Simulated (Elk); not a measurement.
## CaF2 (Fm-3m): refractive index against wavelength

The refractive index of CaF2 (Fm-3m) below the direct gap (7.59 eV on the mesh) is read from one computed spectrum, n = √(Re ε).

It takes space group Fm-3m (No. 225, cubic). Conventional cell: a = 5.462 Å, b = 5.462 Å, c = 5.462 Å, α = 90.00°, β = 90.00°, γ = 90.00°. Ca on site a is surrounded by 8 F at 2.37 Å. F on site c has 4 Ca at 2.37 Å as nearest neighbours.

Method: Elk 11.2.3 (patched build), PBE, independent particles, k-mesh 10×10×10, Lorentzian half width 0.15 eV.

Launch of the response step: `OMP_NUM_THREADS=4 elk`. The run took 13 s, its band step included, on 4 threads of Arm Neoverse V1, with other jobs on the host.

```tsv
wavelength (nm)	photon energy E (eV)	n
532	2.331	1.5047
450	2.755	1.5103
405	3.061	1.5150
365	3.397	1.5211
308	4.025	1.5348
266	4.661	?
248	4.999	1.5641
```

In the single-oscillator model n² − 1 = E₀E_d/(E₀² − E²), so 1/(n² − 1) = E₀/E_d − E²/(E₀E_d) is linear in E².

Working, on the rows shown:

| x = E² (eV²) | y = 1/(n² − 1) |
| --- | --- |
| 5.43137 | 0.791063 |
| 7.59115 | 0.780636 |
| 9.37179 | 0.772067 |
| 11.5384 | 0.761183 |
| 16.2043 | 0.737675 |
| 24.9936 | 0.691367 |

Means: x̄ = 12.522, ȳ = 0.75567. Σ(x − x̄)(y − ȳ) = -1.299, Σ(x − x̄)² = 254.6. Slope = -1.299 / 254.6 = -0.005104; intercept = ȳ − slope · x̄ = 0.81957. Turned back into n, the line misses the rows shown by at most 0.00048.

Q: Fill in the last column of the withheld row.

A: At x = 21.725 the line gives y = 0.70869, that is 1.5528. The run gave 1.5526, so the interpolation is off by 0.00016, 0.3 % of the range in the table.

Refitted with all rows, the slope is -0.005098 and the intercept 0.81953. These give E₀ = √(intercept/−slope) = 12.68 eV and E_d = E₀/intercept = 15.5 eV; E₀ is 1.7 times the direct gap. The electronic limit at long wavelengths, without lattice vibrations, is n = √(1 + 1/intercept) = 1.490. Excitons are left out and so are local fields; PBE gaps are as a rule too small. The values come from a sum over the points of one k-mesh and carry its error, which grows as the direct gap shrinks.

[Logs are printed without paths, hosts, clocks, repeated set-up lines and the standing remarks that a program may print on its own settings, such as how far it seeks lower states.]
